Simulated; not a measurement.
# Sharvin conductance of Rh (Fm-3m), part 3 of 3

Wanted: the ballistic conductance of Rh (Fm-3m) along low-index directions, as a figure of merit for narrow wires.

unnamed code; plane-wave DFT, LDA, PAW files; ballistic transport by layer matching (Landauer), zero bias.

So far, lead conductance per cell (G₀): step 3 (current along the normal of (100)) 2.16.

## (7) Sums over the Fermi surface

This step: plane-wave DFT, LDA, PAW files; ballistic transport by layer matching (Landauer), zero bias; Drude sums at 300 K from the states by energy.

This step gave:

| Property | Result |
| --- | --- |
| neutral level | 0.007565 eV from the run's Fermi level |
| DOS at the Fermi level | 1.264 states/eV a cell |
| DOS at the Fermi level per atom | 1.264 states/eV an atom |
| plasma energies | 10.12, 10.12, 10.12 eV |
| r.m.s. Fermi speed | 651378 m/s |
| resistivity × relaxation time, principal values | 4.77e-22, 4.77e-22, 4.77e-22 Ω m s |
| resistivity × relaxation time | 4.77e-22 Ω m s |

Conductivity over relaxation time, 300 K, Cartesian axes of the cell (S/(m s)):

```
2094860000000000131072                      0                      0
                     0 2094860000000000131072                      0
                     0                      0 2094860000000000131072
```

The density of states, thermal kernel of 300 K by energy, zero at the neutral level; read off at these points:

```csv
energy (eV),"density of states, thermal kernel of 300 K (states/eV a cell)"
-1.50,1.47
-1.40,1.49
-1.35,1.51
-1.25,1.63
-1.20,1.66
-1.10,1.38
-1.00,1.35
-0.95,1.36
-0.85,1.29
-0.75,1.23
-0.70,1.21
-0.60,1.18
-0.55,1.17
-0.45,1.16
-0.35,1.16
-0.30,1.16
-0.20,1.18
-0.10,1.21
-0.05,1.24
0.00,1.26
0.05,1.30
0.10,1.34
0.20,1.47
0.30,1.70
0.35,1.90
0.45,2.18
0.50,2.19
0.55,2.14
0.60,1.94
0.70,1.44
0.75,1.23
0.85,0.925
0.95,0.731
1.00,0.518
1.10,0.239
1.20,0.227
1.25,0.227
1.35,0.228
1.40,0.229
1.50,0.229
```

Squared plasma energy, xx = yy = zz against chemical potential, zero at the neutral level:

```csv
chemical potential (eV),"squared plasma energy, xx = yy = zz (eV²)"
-1.50,106
-1.40,107
-1.35,106
-1.25,105
-1.20,105
-1.10,104
-1.00,103
-0.95,103
-0.85,103
-0.75,102
-0.70,102
-0.60,102
-0.55,102
-0.45,102
-0.35,102
-0.30,102
-0.20,102
-0.10,102
-0.05,102
0.00,103
0.05,103
0.10,103
0.20,102
0.30,98.0
0.35,95.4
0.45,87.9
0.55,78.8
0.60,74.2
0.70,67.5
0.75,65.6
0.85,63.5
0.95,61.8
1.00,61.3
1.10,63.0
1.20,65.6
1.25,66.8
1.35,69.3
1.40,70.5
1.50,72.8
```

The last column is rho x lambda for a spherical Fermi surface alone. Sharvin, by row:

```csv
run,G per area (S/m²),0.75 / (G per area) (Ω m²)
hkl100,2.33e15,3.22e-16
hkl110,2.30e15,3.26e-16
hkl111,2.18e15,3.44e-16
hkl211,2.29e15,3.28e-16
```

## (8) Current along the normal of (100), with changed settings

A repeat with a deliberate mistake in the input, to see how the program answers it.

This step: plane-wave DFT, LDA, PAW files; ballistic transport by layer matching (Landauer), zero bias; changed: scf.occupations = {"method": "fixed"}, scf.max_iter = 100.

System of this step: Rh. The structure is cubic, space group Fm-3m (No. 225). Conventional cell: a = 3.796 Å, b = 3.796 Å, c = 3.796 Å, α = 90.00°, β = 90.00°, γ = 90.00°. Rh has 12 Rh at 2.68 Å nearest. built on the (1 0 0) plane.

Input file input.yaml:

```yaml
crystal:
  lattice:
    - [2.6839652093, 0.0, 0.0]
    - [0.0, 2.6839652093, 0.0]
    - [0.0, 0.0, 3.7957]
  atoms:
    - { symbol: Rh, position: [0.0, 0.0, 0.0] }
    - { symbol: Rh, position: [0.5, 0.5, 0.5] }
hamiltonian:
  xc: lda
scf:
  occupations: { method: fixed }
  max_iter: 100
kpoints:
  mp_grid: { grid: [15, 15, 11] }
output:
  transmission:
    leads: [[0, 0]]
    kmesh: [30, 30]
    e_range: [-0.27, 0.27]
    de: 0.036
```

Run with:

```console
$ dft run input.yaml --threads 2 --pin off --max-ram 4096MiB --backend cpu --events-out ev --progress --plain --runs-dir out
```

Numbers of over 12 decimals in the logs are rounded to 6 here.

The program printed:

```text
Engine: dft, aarch64-unknown-linux-gnu
Pseudopotentials: kind: paw
Pseudopotential: Rh, paw, valence charge 17, recommended cutoff 420 eV (normal), Rh.paw
Functional definition: SPW92
  exchange = slater_x
  correlation = pw_c
Crystal: 2 atoms, lattice volume = 27.343 Å³
Basis set: ecut = 420 eV, 537 PW (Γ)
Bands: 21, of which v1, the nominal top of the filled ones, is band 17 counted from 1 (16 counted from 0)
Symmetry: 32 space group operations
Space group: Fm-3m (ITA 225), of the structure as read, at distance tolerance 3.0e-5 Å
k-points: 216 of 2475
Non-local potential: Rh, projectors of the file, l = 0: 3, l = 1: 2, l = 2: 2, l = 3: 1
PAW form: soft (Blöchl's): semilocal exchange-correlation on the pseudo side does not see the compensation charge
PAW frozen core: Rh, regenerated for the run's functional, and the local potential with it (the file was generated under x = pbe(κ = 0.804, μ = 0.219515), c = pbe(β = 0.066725))
PAW one-centre angular grid: Rh, 590 points (default); XC on 64 Gauss nodes
Initial density: superposition of atomic densities (neutral atoms: chi_scale 0, normalization atom), corrected by the library's trained network
Initial wavefunctions: pseudopotential atomic-orbital guess
Functional: x = slater, c = lda
SCF iter   1: F=—  HF=-12556.581634 eV  |F-HF|=—  |Δ(HF+E_count)|=         —  Δρ=2.81e-2  dr2=3.62e-2  ethr=1.77e-3  ⟨swp⟩=4.0  Hψ=16391  notcnv=0  defer=362
preconditioner: auto → none  [insulator: Δε(μ)=0.000 eV  Ē_g=9.291 eV  n_scr=6 (ndim 8)  ℏωp=30.1 eV  f_vac=0.000  ε∞_Penn≈11.5]
SCF iter   2: F=—  HF=-12556.573472 eV  |F-HF|=—  |Δ(HF+E_count)|=   8.16e-3  Δρ=1.30e-2  dr2=7.00e-3  ethr=1.06e-4  ⟨swp⟩=3.0  Hψ=8550  notcnv=0  defer=433
SCF iter   3: F=—  HF=-12556.571940 eV  |F-HF|=—  |Δ(HF+E_count)|=   1.53e-3  Δρ=3.33e-3  dr2=1.86e-3  ethr=2.06e-5  ⟨swp⟩=3.0  Hψ=8632  notcnv=0  defer=432
SCF iter   4: F=—  HF=-12556.571375 eV  |F-HF|=—  |Δ(HF+E_count)|=   5.65e-4  Δρ=5.78e-4  dr2=1.79e-5  ethr=5.46e-6  ⟨swp⟩=2.0  Hψ=6842  notcnv=0  defer=432
SCF iter   5: F=—  HF=-12556.571369 eV  |F-HF|=—  |Δ(HF+E_count)|=   5.18e-6  Δρ=3.10e-4  dr2=5.21e-6  ethr=5.25e-8  ⟨swp⟩=1.3  Hψ=4611  notcnv=0  defer=1
SCF iter   6: F=—  HF=-12556.571371 eV  |F-HF|=—  |Δ(HF+E_count)|=   1.96e-6  Δρ=6.67e-4  dr2=2.29e-5  ethr=1.53e-8  ⟨swp⟩=2.5  Hψ=8114  notcnv=0  defer=2  recentre
SCF iter   7: F=—  HF=-12556.571369 eV  |F-HF|=—  |Δ(HF+E_count)|=   2.89e-6  Δρ=6.85e-5  dr2=2.54e-7  ethr=1.53e-8  ⟨swp⟩=1.0  Hψ=4536  notcnv=0  defer=2
SCF iter   8: F=—  HF=-12556.571369 eV  |F-HF|=—  |Δ(HF+E_count)|=   2.20e-8  Δρ=7.42e-5  dr2=2.87e-7  ethr=2.94e-10  ⟨swp⟩=4.0  Hψ=12460  notcnv=0
SCF iter   9: F=—  HF=-12556.571369 eV  |F-HF|=—  |Δ(HF+E_count)|=   3.70e-8  Δρ=5.79e-5  dr2=1.75e-7  ethr=7.48e-10  ⟨swp⟩=1.0  Hψ=4536  notcnv=0
SCF iter  10: F=-12556.571368 eV  HF=-12556.571369 eV  |F-HF|=2.73e-8  |Δ(HF+E_count)|=   3.98e-8  Δρ=3.39e-5  dr2=5.94e-8  ethr=2.94e-10  ⟨swp⟩=1.0  Hψ=9936  notcnv=0
WARN: a fill by count may have filled part of one level: at k-index 3 the highest filled band, 22.221281 eV, and the lowest empty band, 22.221281 eV, stand 1.421e-14 eV apart, within the solve's uncertainty, 3.162e-4 eV. If they are one level, whatever splits it, however little, can move the result. A smearing (`scf.occupations.method` with a `width`) well over the split that the run's distortions make, where the dec [...]
SCF 1 converged in 10 iterations: F = -12556.571368 eV  dr2 = 5.94e-8
[...]
WARN: output.transmission: not made: transmission: the occupations are fixed, or their smearing has no width, and the bands show no gap above the filled ones: solve more bands, or use a smearing of finite width. The run goes on to what it still can, and will not end as completed
SCF converged after 10 iterations
Free energy (F): -12556.571368 eV
Harris-Foulkes:  -12556.571369 eV  (|F-HF|=2.73e-8)
Internal energy: -12556.571368 eV  (E = F + TS)
E sigma→0 (E₀):  -12556.571368 eV
Fermi energy:    23.236294 eV
--- Per-component energies (eV) ---
  E_band       = -173.719011
  E_kinetic    = 1147.582598
  E_local      = -3123.738047  (includes V_loc(G=0)·N_el)
  E_nonlocal   = 721.347171
  E_hartree    = 1092.929915
  E_xc         = -441.341469
  E_vxc        = -556.462107  (∫ρ·V_xc dr)
  E_paw        = -6927.885577  (= ΣΔE_a)
  E_vpaw       = -548.309654  (= ΣTr[D̂ρ^β])
  E_aug_tail   = 0.001476  (compensation charges beyond the density's cutoff)
  E_ewald      = -5026.712400
  E_core_change = 1.244964  (= ΣΔE_core)
  E_smearing   = -0.000000  (= −TS)
  E_closure    = -0.000000  (closes the sum)
  Σ components = -12556.571368   (vs F -12556.571368, Δ=0.00e0)
--- Band table (eV; the first three rows and the last of 216) ---
  k-point 0: bands = [... 13 lower, 19.1635, 21.2376, 21.2685, 22.8048, 23.2523, 23.2523, 25.4203, 34.5107]
  k-point 1: bands = [... 13 lower, 19.1618, 21.1870, 21.2661, 22.7692, 23.1166, 23.1166, 24.9684, 35.0533]
  k-point 2: bands = [... 13 lower, 19.3344, 20.9584, 21.3501, 22.6664, 22.7456, 22.7456, 23.8812, 36.3815]
  k-point 215: bands = [... 13 lower, 18.7716, 21.0829, 21.0984, 23.2325, 23.2344, 30.6919, 31.3564, 31.6730]
Error: transmission: the occupations are fixed, or their smearing has no width, and the bands show no gap above the filled ones: solve more bands, or use a smearing of finite width
```

The job ended after 4.1 s (2 threads of Arm Neoverse V1, shared host; peak memory 0.34 GiB).

The run ended with an error after its SCF cycle had converged; no result of it is taken.

The program's message: “Error: transmission: the occupations are fixed, or their smearing has no width, and the bands show no gap above the filled ones: solve more bands, or use a smearing of finite width”

The fault put into the input: fixed occupations whatever the gap (scf.occupations = {"method": "fixed"}).

## (9) Outcome

| Quantity | Value |
| --- | --- |
| Sharvin conductance along the normal of (100) | 2.3e15 S/m² |
| Sharvin conductance along the normal of (110) | 2.3e15 S/m² |
| Sharvin conductance along the normal of (111) | 2.2e15 S/m² |
| Sharvin conductance along the normal of (211) | 2.3e15 S/m² |
| DOS at the Fermi level per atom | 1.26 states/eV an atom |
| r.m.s. Fermi speed | 6.5e5 m/s |
| resistivity × relaxation time | 4.8e-22 Ω m s |

**Reading.** Rh (Fm-3m) conducts ballistically at 2.2 to 2.3×10¹⁵ S/m², above copper's free-electron value, G0 k_F²/4π = 1.14×10¹⁵ S/m² for k_F = 1.36 Å⁻¹. The mean over these directions is 2.3×10¹⁵ S/m²; for a spherical Fermi surface 3/(4 G/A) would give ρλ = 3.3×10⁻¹⁶ Ω m², and narrow wires want a small ρλ. The best direction conducts 6.6 % more than the worst; with an error estimate of up to 4 % on each value, that isn't resolved. This Fermi surface has several sheets, so the spherical formula is a guide alone. With the measured resistivity, 4.3 µΩ cm at 273 K (CRC Handbook of Chemistry and Physics, 84th ed., 2003, Electrical Resistivity of Pure Metals), ρτ gives a relaxation time of 11 fs and a mean free path near 7.2 nm. A ballistic conductance counts channels; it says nothing of how often electrons scatter.

[Logs are printed without paths, hosts, clocks, repeated set-up lines and the standing remarks that a program may print on its own settings, such as how far it seeks lower states.]

[Hosts, paths, dates, database ids (printed as entryN), source tags and the programs' standing remarks are cut or masked in the printed files.]
